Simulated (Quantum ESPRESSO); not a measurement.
# Bands by layer and vacuum level of monolayer SnO, strain -1 %, part 3 of 5

Aim: the bands that angle-resolved photoemission would see on monolayer SnO, strain -1 %, and the vacuum level. Spin–orbit coupling is left out of the bands unless a step names it.

Quantum ESPRESSO 7.5; DFT, PBEsol, plane waves, ultrasoft GBRV pseudopotentials, scalar-relativistic.

So far, gap on the k-mesh (eV): step 2 (relaxation) 2.56; step 3 (self-consistent run) 2.58.

## (5) Projected DOS and spectra

projwfc.x splits the states by atom and shell, which the spectra need, since each shell has its own cross section.

projwfc.in reads:

```
&projwfc
  prefix = 'pes'
  outdir = './tmp'
  filpdos = 'pes'
  ngauss = 0
  degauss = 0.00882
  DeltaE = 0.05
  Emin = -30.27
  Emax = 11.73
/
```

The run is started by

```sh
OMP_NUM_THREADS=1 mpirun -n 4 projwfc.x -in projwfc.in > projwfc.out
```

What it wrote:

```text
[banner, memory and clock lines left out]
Program PROJWFC v.7.5 starts

          URL

     ./tmp/pes.save/

     IMPORTANT: XC functional enforced from input :
     Exchange-correlation= PBESOL
                           (   1   4  10   8   0   0   0)
     Any further DFT definition will be discarded
     Please, verify this is what you really want

     negative rho (up, down):  2.191E-04 0.000E+00

     Gaussian broadening (read from input): ngauss,degauss=   0    0.008820

     Calling projwave ....
     one sub-group per band group will be used

     linear algebra parallelized on   4 procs

  Problem Sizes
  natomwfc =           26
  nx       =           13
  nbnd     =           28
  nkstot   =           34
  npwx     =         1852
  nkb      =           62

     Atomic states used for projection
     (read from pseudopotential files):

     state #   1: atom   1 (Sn ), wfc  1 (l=2 m= 1)
     state #   2: atom   1 (Sn ), wfc  1 (l=2 m= 2)
     state #   3: atom   1 (Sn ), wfc  1 (l=2 m= 3)
     state #   4: atom   1 (Sn ), wfc  1 (l=2 m= 4)
     state #   5: atom   1 (Sn ), wfc  1 (l=2 m= 5)
     state #   6: atom   1 (Sn ), wfc  2 (l=0 m= 1)
     state #   7: atom   1 (Sn ), wfc  3 (l=1 m= 1)
     state #   8: atom   1 (Sn ), wfc  3 (l=1 m= 2)
     state #   9: atom   1 (Sn ), wfc  3 (l=1 m= 3)
     state #  10: atom   2 (O  ), wfc  1 (l=0 m= 1)
     state #  11: atom   2 (O  ), wfc  2 (l=1 m= 1)
     state #  12: atom   2 (O  ), wfc  2 (l=1 m= 2)
     state #  13: atom   2 (O  ), wfc  2 (l=1 m= 3)
     state #  14: atom   3 (O  ), wfc  1 (l=0 m= 1)
     state #  15: atom   3 (O  ), wfc  2 (l=1 m= 1)
     state #  16: atom   3 (O  ), wfc  2 (l=1 m= 2)
     state #  17: atom   3 (O  ), wfc  2 (l=1 m= 3)
     state #  18: atom   4 (Sn ), wfc  1 (l=2 m= 1)
     state #  19: atom   4 (Sn ), wfc  1 (l=2 m= 2)
     state #  20: atom   4 (Sn ), wfc  1 (l=2 m= 3)
     state #  21: atom   4 (Sn ), wfc  1 (l=2 m= 4)
     state #  22: atom   4 (Sn ), wfc  1 (l=2 m= 5)
     state #  23: atom   4 (Sn ), wfc  2 (l=0 m= 1)
     state #  24: atom   4 (Sn ), wfc  3 (l=1 m= 1)
     state #  25: atom   4 (Sn ), wfc  3 (l=1 m= 2)
     state #  26: atom   4 (Sn ), wfc  3 (l=1 m= 3)

 k =   0.0000000000  0.0000000000  0.0000000000
==== e(   1) =   -22.05846 eV ====
     psi = 0.445*[#   4]+0.435*[#  21]+0.052*[#  10]+0.052*[#  14]+0.008*[#   5]
          +0.008*[#  22]
    |psi|^2 = 1.000
==== e(   2) =   -21.67143 eV ====
     psi = 0.291*[#   3]+0.270*[#  20]+0.223*[#   2]+0.206*[#  19]+0.003*[#  12]
          +0.003*[#  16]+0.002*[#  13]+0.002*[#  17]
    |psi|^2 = 1.000
==== e(   3) =   -21.67063 eV ====
     psi = 0.491*[#  21]+0.482*[#   4]+0.009*[#  22]+0.009*[#   5]+0.004*[#  11]
          +0.004*[#  15]
    |psi|^2 = 1.000
==== e(   4) =   -21.61671 eV ====
     psi = 0.572*[#   5]+0.391*[#  22]+0.010*[#   4]+0.007*[#  21]+0.006*[#  18]
          +0.005*[#  10]+0.005*[#  14]
    |psi|^2 = 1.000
==== e(   5) =   -21.59929 eV ====
     psi = 0.311*[#   1]+0.281*[#  22]+0.251*[#  18]+0.148*[#   5]+0.005*[#  21]
          +0.003*[#   4]
    |psi|^2 = 1.000
==== e(   6) =   -21.58667 eV ====
     psi = 0.309*[#   2]+0.252*[#  19]+0.236*[#   3]+0.193*[#  20]+0.003*[#  13]
          +0.002*[#  17]+0.002*[#  16]+0.002*[#  12]
    |psi|^2 = 1.000
==== e(   7) =   -21.54405 eV ====
     psi = 0.392*[#   1]+0.298*[#  22]+0.230*[#   5]+0.068*[#  18]+0.005*[#  21]
          +0.004*[#   4]+0.001*[#  11]+0.001*[#  15]
    |psi|^2 = 1.000
==== e(   8) =   -21.53794 eV ====
     psi = 0.665*[#  18]+0.287*[#   1]+0.027*[#   5]+0.007*[#  22]+0.005*[#  10]
          +0.005*[#  14]+0.001*[#  23]
    |psi|^2 = 1.000
==== e(   9) =   -21.53416 eV ====
     psi = 0.311*[#  19]+0.253*[#   2]+0.237*[#  20]+0.193*[#   3]+0.001*[#  12]
          +0.001*[#  16]+0.001*[#  17]
    |psi|^2 = 1.000
==== e(  10) =   -21.53076 eV ====
     psi = 0.294*[#  20]+0.272*[#   3]+0.224*[#  19]+0.208*[#   2]
    |psi|^2 = 1.000
==== e(  11) =   -20.37908 eV ====
     psi = 0.347*[#  10]+0.347*[#  14]+0.080*[#  23]+0.080*[#   6]+0.058*[#   7]
          +0.058*[#  24]+0.008*[#  18]+0.008*[#   1]+0.006*[#   5]+0.006*[#  22]

    |psi|^2 = 0.998
==== e(  12) =   -17.45033 eV ====
     psi = 0.446*[#  10]+0.446*[#  14]+0.052*[#  21]+0.051*[#   4]
    |psi|^2 = 0.997
==== e(  13) =    -8.70730 eV ====
     psi = 0.264*[#   6]+0.263*[#  23]+0.216*[#  11]+0.216*[#  15]+0.017*[#   7]
          +0.017*[#  24]+0.001*[#   1]+0.001*[#  18]
    |psi|^2 = 0.997
==== e(  14) =    -6.50476 eV ====
     psi = 0.231*[#  17]+0.230*[#  13]+0.176*[#  12]+0.176*[#  16]+0.049*[#  25]
          +0.049*[#   8]+0.038*[#  26]+0.038*[#   9]+0.002*[#   2]+0.002*[#  19]
          +0.002*[#   3]+0.002*[#  20]
    |psi|^2 = 0.996
==== e(  15) =    -6.18556 eV ====
     psi = 0.216*[#  12]+0.216*[#  16]+0.165*[#  17]+0.165*[#  13]+0.063*[#  26]
          +0.063*[#   9]+0.048*[#   8]+0.049*[#  25]+0.003*[#   3]+0.003*[#  20]
          +0.002*[#   2]+0.002*[#  19]
    |psi|^2 = 0.994
==== e(  16) =    -5.29639 eV ====
     psi = 0.403*[#  23]+0.403*[#   6]+0.047*[#  10]+0.047*[#  14]+0.045*[#   7]
          +0.045*[#  24]
    |psi|^2 = 0.991
[...]
psi = 0.258*[#  16]+0.258*[#  12]+0.198*[#  13]+0.197*[#  17]+0.022*[#   8]
          +0.022*[#  25]+0.017*[#   9]+0.017*[#  26]+0.001*[#   2]+0.001*[#  19]

[...]
psi = 0.488*[#  11]+0.488*[#  15]+0.004*[#   4]+0.004*[#  21]
[...]
psi = 0.270*[#  13]+0.270*[#  17]+0.206*[#  16]+0.206*[#  12]+0.011*[#   9]
          +0.011*[#  26]+0.008*[#   8]+0.008*[#  25]
[...]
+0.100*[#   6]
[...]
+0.011*[#  23]
[...]
+0.048*[#  15]
[...]
psi = 0.015*[#   7]+0.015*[#  24]+0.004*[#  10]+0.004*[#  14]
[...]
+0.010*[#  17]+0.008*[#  16]+0.007*[#  12]
[...]
psi = 0.008*[#   7]+0.008*[#  24]
[...]
+0.017*[#  12]+0.014*[#  13]+0.013*[#  17]
[...]
psi = 0.017*[#   7]+0.017*[#  24]+0.004*[#  10]+0.004*[#  14]
[...]
psi = 0.004*[#  11]+0.004*[#  15]+0.002*[#   6]+0.002*[#  23]
[...]
k =   0.0000000000  0.1261329258  0.0000000000
[...]
+0.024*[#  20]+0.007*[#   5]+0.007*[#  22]+0.001*[#   9]+0.001*[#  26]

[...]
+0.007*[#   1]+0.006*[#  20]+0.006*[#  10]+0.006*[#  14]+0.005*[#  18]
          +0.003*[#  15]+0.003*[#  11]+0.003*[#  22]+0.001*[#   2]
[...]
+0.006*[#  22]+0.004*[#   5]+0.003*[#  16]+0.002*[#  12]+0.002*[#  18]
[...]
+0.003*[#  11]+0.003*[#  15]+0.003*[#   8]+0.003*[#  25]
[...]
+0.002*[#  14]
[...]
+0.002*[#  24]
[...]
+0.001*[#  14]
[...]
+0.105*[#   6]+0.002*[#  17]+0.002*[#  13]
[...]
+0.028*[#  17]+0.015*[#   6]+0.014*[#  23]
[...]
+0.001*[#  12]+0.001*[#  16]
[...]
+0.002*[#   6]+0.002*[#  23]
[...]
psi = 0.012*[#   7]+0.012*[#  24]
[...]
+0.001*[#   6]+0.001*[#  23]+0.001*[#  10]+0.001*[#  14]
[...]
+0.008*[#   8]+0.007*[#  25]+0.004*[#  14]+0.004*[#  10]
[...]
+0.003*[#  10]+0.003*[#  13]+0.003*[#  14]
[...]
k =   0.0000000000  0.2522658517  0.0000000000
[...]
+0.005*[#  24]+0.002*[#   9]+0.002*[#  26]
[...]
+0.003*[#  16]+0.003*[#  12]+0.001*[#  13]+0.001*[#  17]
[...]
+0.003*[#  11]+0.002*[#  18]
[...]
+0.001*[#  17]+0.001*[#  13]+0.001*[#  16]
[...]
+0.006*[#  20]+0.006*[#   3]
[...]
+0.002*[#  18]+0.001*[#   5]+0.001*[#  22]
[...]
+0.002*[#  13]+0.002*[#  17]
[...]
+0.003*[#  14]+0.003*[#  26]+0.002*[#  12]+0.002*[#  16]
[...]
+0.005*[#  16]+0.004*[#  12]+0.002*[#  20]+0.002*[#   3]
[...]
+0.006*[#  25]+0.006*[#   8]+0.002*[#  24]+0.001*[#   7]
[...]
+0.003*[#   4]+0.003*[#  21]
[...]
+0.006*[#   8]+0.006*[#  25]
[...]
+0.005*[#  12]+0.004*[#  16]+0.003*[#  11]+0.002*[#  15]
[...]
+0.003*[#  13]+0.003*[#  17]
[...]
+0.001*[#  24]+0.001*[#   7]
[...]
k =   0.0000000000  0.3783987775  0.0000000000
[...]
+0.001*[#   6]+0.001*[#  19]+0.001*[#  22]+0.001*[#  23]
[...]
+0.023*[#   5]+0.021*[#  21]+0.009*[#   4]+0.002*[#   3]
[...]
+0.012*[#  21]+0.012*[#   4]+0.005*[#  13]+0.005*[#  17]
[...]
+0.005*[#   7]+0.005*[#  24]+0.004*[#  13]+0.004*[#  17]
[...]
+0.003*[#   9]+0.003*[#  26]+0.002*[#   8]+0.002*[#  25]
[...]
+0.003*[#   2]+0.003*[#  19]+0.003*[#   9]+0.003*[#  26]
[...]
k =   0.0000000000 -0.5045317034  0.0000000000
[...]
psi = 0.716*[#   8]+0.101*[#  16]+0.002*[#  25]
[...]
psi = 0.714*[#  25]+0.101*[#  12]+0.002*[#   8]
[...]
k =   0.1250000000 -0.0168671254  0.0000000000
[...]
psi = 0.012*[#   7]+0.012*[#  24]
[...]
k =   0.1250000000  0.1092658004  0.0000000000
[...]
psi = 0.293*[#  20]+0.273*[#   3]+0.224*[#  19]+0.209*[#   2]
[...]
psi = 0.017*[#   7]+0.017*[#  24]
[...]
k =   0.1250000000  0.2353987263  0.0000000000
[...]
k =   0.1250000000  0.3615316521  0.0000000000
[...]
k =   0.1250000000 -0.5213988288  0.0000000000
[...]
k =   0.1250000000 -0.3952659029  0.0000000000
[...]
k =   0.1250000000 -0.2691329771  0.0000000000
[...]
k =   0.1250000000 -0.1430000512  0.0000000000
[...]
k =   0.2500000000 -0.0337342508  0.0000000000
[...]
+0.003*[#  22]+0.002*[#   1]+0.002*[#  18]
[...]
psi = 0.414*[#  10]+0.414*[#  14]+0.042*[#  21]+0.042*[#   4]+0.021*[#  
[... cut ...]
    -6.56606 eV ====
[...]
+0.001*[#  10]+0.001*[#   3]+0.001*[#  20]
[...]
k =   0.3750000000 -0.0506013762  0.0000000000
[...]
+0.002*[#  13]+0.002*[#  17]
[...]
+0.001*[#  13]+0.001*[#  17]
[...]
+0.001*[#  23]+0.001*[#   4]+0.001*[#  21]
[...]
+0.002*[#  21]+0.002*[#   6]+0.002*[#  23]
[...]
+0.003*[#  24]+0.002*[#   3]+0.002*[#  20]
[...]
+0.006*[#  24]+0.005*[#   7]+0.001*[#  12]
[...]
+0.006*[#   7]+0.006*[#  24]+0.003*[#  23]+0.003*[#   6]
[...]
+0.001*[#  11]+0.001*[#  15]
[...]
k =   0.3750000000  0.0755315496  0.0000000000
[...]
+0.002*[#  13]
[...]
+0.002*[#  15]
[...]
+0.001*[#  13]
[...]
+0.001*[#  17]
[...]
+0.035*[#  20]+0.016*[#  21]+0.003*[#  19]+0.001*[#   3]
[...]
+0.003*[#   8]+0.003*[#  25]
[...]
+0.005*[#   7]+0.005*[#  24]+0.005*[#   9]+0.005*[#  26]
[...]
+0.004*[#   6]
[...]
+0.002*[#  20]
[...]
+0.002*[#  10]+0.002*[#  14]+0.002*[#  21]
[...]
+0.007*[#  16]
[...]
+0.005*[#  11]+0.005*[#  15]+0.001*[#   9]+0.001*[#  26]
[...]
+0.002*[#  13]+0.002*[#  17]
[...]
+0.002*[#  17]+0.002*[#  13]
[...]
psi = 0.294*[#  25]+0.255*[#   8]+0.064*[#  16]+0.064*[#  12]+0.032*[#  11]
[...]
+0.008*[#   7]+0.007*[#  24]+0.005*[#  23]+0.004*[#   6]
    |psi|^2 = 0.846
==== e(  23) =     4.01132 eV ====
     psi = 0.220*[#   7]+0.201*[#  24]+0.082*[#  16]+0.078*[#  12]+0.036*[#   6]
          +0.032*[#  23]+0.023*[#  14]+0.023*[#  10]+0.011*[#  13]+0.009*[#  17]
          +0.005*[#   9]+0.003*[#  26]
    |psi|^2 = 0.726
==== e(  24) =     4.15427 eV ====
     psi = 0.205*[#  24]+0.186*[#   7]+0.065*[#  23]+0.061*[#   6]+0.043*[#  26]
          +0.043*[#   9]+0.028*[#  12]+0.024*[#  16]+0.021*[#  17]+0.020*[#  13]
          +0.020*[#  15]+0.020*[#  11]+0.018*[#  25]+0.017*[#   8]
    |psi|^2 = 0.771
==== e(  25) =     4.98203 eV ====
     psi = 0.399*[#   9]+0.387*[#  26]+0.036*[#  13]+0.035*[#  17]+0.009*[#  11]
          +0.008*[#  15]+0.006*[#  10]+0.006*[#  14]+0.003*[#  23]+0.003*[#   6]
          +0.003*[#   7]+0.002*[#  24]
    |psi|^2 = 0.899
==== e(  26) =     5.31921 eV ====
     psi = 0.041*[#   7]+0.037*[#  24]+0.015*[#   9]+0.012*[#  16]+0.011*[#  26]
          +0.011*[#  12]+0.004*[#   6]+0.005*[#  10]+0.004*[#  14]+0.004*[#  23]
          +0.002*[#  11]+0.002*[#  15]+0.001*[#  25]
    |psi|^2 = 0.150
==== e(  27) =     5.36510 eV ====
     psi = 0.185*[#  26]+0.174*[#   9]+0.082*[#  24]+0.078*[#   7]+0.021*[#  12]
          +0.020*[#  16]+0.017*[#  17]+0.016*[#  13]+0.016*[#  15]+0.015*[#  11]
          +0.015*[#   8]+0.015*[#  25]+0.007*[#  23]+0.007*[#   6]+0.003*[#  14]
          +0.003*[#  10]
    |psi|^2 = 0.675
==== e(  28) =     5.77292 eV ====
     psi = 0.127*[#  26]+0.123*[#   9]+0.023*[#  17]+0.023*[#  13]+0.013*[#   8]
          +0.013*[#  25]+0.007*[#  15]+0.007*[#  11]+0.004*[#   7]+0.004*[#  24]
          +0.003*[#   6]+0.003*[#  23]+0.002*[#  12]+0.002*[#  16]
    |psi|^2 = 0.356

 k =   0.3750000000  0.2016644755  0.0000000000
==== e(   1) =   -21.99251 eV ====
     psi = 0.174*[#   2]+0.160*[#  19]+0.141*[#   4]+0.140*[#  21]+0.134*[#  20]
          +0.131*[#   3]+0.051*[#  14]+0.048*[#  10]+0.004*[#  22]+0.003*[#   5]
          +0.003*[#   8]+0.003*[#  26]+0.003*[#   9]+0.003*[#  25]
    |psi|^2 = 1.000
==== e(   2) =   -21.98174 eV ====
     psi = 0.264*[#  19]+0.259*[#   2]+0.133*[#   3]+0.124*[#  20]+
```

The job ended after 1.2 s (4 MPI ranks of Arm Neoverse V2, shared host).

This step gave:

```yaml
zero_of_energy: valence-band maximum
gap_from_the_dos_mesh: 2.578 eV
share_of_occupied_states_in_no_projected_shell: 0.0031 of the occupied states in the window
```

The DOS has structure finer than the step of the table below, so its rows give means over 2 eV, whole bins alone (the curve runs from -21.0 to 6.28 eV). Peaks (eV: height): total -20.2: 57.9; O 2p -4.8: 2.25, -4.5: 2.16, -4.0: 2.32, -2.3: 2.43; Sn 5s -7.2: 1.82, -6.8: 0.988, -1.3: 0.778, -0.2: 1.14; Sn 5p 3.4: 2.23, 4.2: 1.37, 5.4: 3.15, 5.9: 2.58; O 2s -20.6: 1.40, -17.3: 1.79, -16.8: 1.76, -16.4: 1.37.

DOS against E, zero at the valence-band maximum; means over each step; values in states/eV/cell:

```
E (eV)  total     O 2p    Sn 5s   Sn 5p     O 2s    Sn 4d
   -20   10.0   0.0266   0.0103  0.0306    0.221     9.72
   -18   1.21  0.00881   0.0732   0.153    0.814    0.157
   -16  0.781  0.00310  0.00543  0.0557    0.623   0.0926
   -14      0        0        0       0        0        0
   -12      0        0        0       0        0        0
   -10      0        0        0       0        0        0
    -8  0.906    0.458    0.409  0.0253  0.00884  0.00241
    -6   1.19    0.657    0.371   0.104   0.0457  0.00399
    -4   2.34     1.64    0.183   0.436   0.0490   0.0109
    -2   1.98     1.37    0.238   0.331   0.0216  0.00681
     0   1.59    0.749    0.397   0.415  0.00229  0.00134
     2  0.402   0.0352   0.0109   0.285   0.0312   2.5e-4
     4   2.10    0.275    0.116    1.29    0.110  0.00157
```

Sums over each group's atoms; a table of it gives point samples, which can step over narrow peaks. Table of DOS of the group by E, zero at the valence-band maximum; 7 of 8 lines; values in states/eV:

```
E (eV)  layer 2: O 2p  layer 1: Sn 5s  layer 3: Sn 5s  layer 3: Sn 5p  layer 1: Sn 5p  layer 2: O 2s  layer 3: Sn 4d
   -20         0.0384         0.00109         0.00108         0.00221         0.00225         0.0122            8.68
   -18         0.0118          0.0440          0.0442          0.0795          0.0792          0.798          0.0835
   -16         3.7e-4          7.4e-5          7.4e-5         0.00271         0.00270          0.319          0.0198
   -14              0               0               0               0               0              0               0
   -12              0               0               0               0               0              0               0
   -10              0               0               0               0               0              0               0
    -8          0.223          0.0848          0.0852          0.0128          0.0127        0.00241          5.8e-4
    -6          0.276           0.107           0.107         0.00318         0.00316         0.0348          5.7e-4
    -4           1.98           0.167           0.167           0.270           0.270         0.0740         0.00617
    -2           1.08          0.0661          0.0656          0.0962          0.0967         0.0242         0.00274
     0          0.586           0.215           0.217           0.253           0.251         2.6e-4          3.8e-4
     2              0               0               0               0               0              0               0
     4          0.240          0.0894          0.0876           0.499           0.506         0.0484          5.9e-4
     6          0.388          0.0587          0.0610           0.925           0.924         0.0347          5.0e-4
```

Simulated valence spectra by photon energy, shown to 13 eV, since a deeper line would dwarf them at some energies; the 100 % can be that line's tail at the edge; this run's widths, added to any smearing of the DOS itself: Gaussian 0.3 eV, Lorentzian 0.2 eV plus 0.05 an eV of depth. Intensity against binding energy, zero at the valence-band maximum; values in % of the maximum within 13 eV:

```
binding energy (eV)  21.2 eV  60 eV  1486.7 eV  8047.8 eV
                 -1     3.28   5.18       6.73       3.58
                  0     47.9   44.4       64.5       63.7
                  1     70.9   67.4       74.9       71.8
                  2     75.9   75.9       42.4       27.9
                  3     86.2   86.6       37.3       16.9
                  4     91.7   91.7       60.2       39.9
                  5     84.1   85.1       62.0       42.0
                  6     28.2   34.0       42.0       36.3
                  7     47.7   55.0       73.7       76.5
                  8     18.4   25.3       34.0       28.1
                  9     3.81   11.6       17.9       7.24
                 10     1.67   11.1       18.3       4.86
                 11     1.02   12.7       21.5       4.77
                 12        -   15.5       26.9       5.46
```

Maxima picked by a test of local sharpness, so broad peaks and shoulders can be missing; peaks within 0.45 eV of a curve's cut are left out. Valence peaks, by row:

```
photon energy (eV)  binding energy (eV)  height (% of the maximum within 13 eV)  main shell  its share (%)
              21.2                7.148                                    49.3        O 2p           98.5
              21.2                4.648                                   95.13        O 2p          93.32
              21.2                4.098                                    92.9        O 2p          93.76
              21.2                2.398                                     100        O 2p          96.57
              21.2                0.598                                   91.49        O 2p          90.13
                60                20.25                                    2285       Sn 4d          99.67
                60                7.148                                   56.67        O 2p          82.45
                60                4.648                                    95.4        O 2p          89.52
                60                4.098                                   92.85        O 2p          90.25
                60                2.398                                     100        O 2p           92.9
                60                1.298                                    64.8        O 2p          90.19
                60                0.598                                   86.06        O 2p          92.18
              1487                20.25                                    3838       Sn 4d          99.27
              1487                7.148                                   76.04       Sn 5s          70.26
              1487                4.698                                   68.94       Sn 5p           28.8
              1487                2.348                                    45.1        O 2p          27.04
              1487                0.298                                     100       Sn 5s          51.71
              8048                20.25                                   648.8       Sn 4d          98.49
              8048                7.148                                   79.63       Sn 5s          94.17
              8048                4.698                                   47.56       Sn 5s          58.42
              8048                0.298                                     100       Sn 5s           72.6
```

(Continued in part 4 of 5.)

[Logs are printed without paths, hosts, clocks, repeated set-up lines and the standing remarks that a program may print on its own settings, such as how far it seeks lower states.]

[Hosts, paths, dates, database ids (printed as entryN), source tags and the programs' standing remarks are cut or masked in the printed files.]

[Maps of the electrostatic potential energy from the unnamed code leave out the sawtooth potential of an applied field or a dipole correction, so their vacuum need not be flat; work functions include it.]
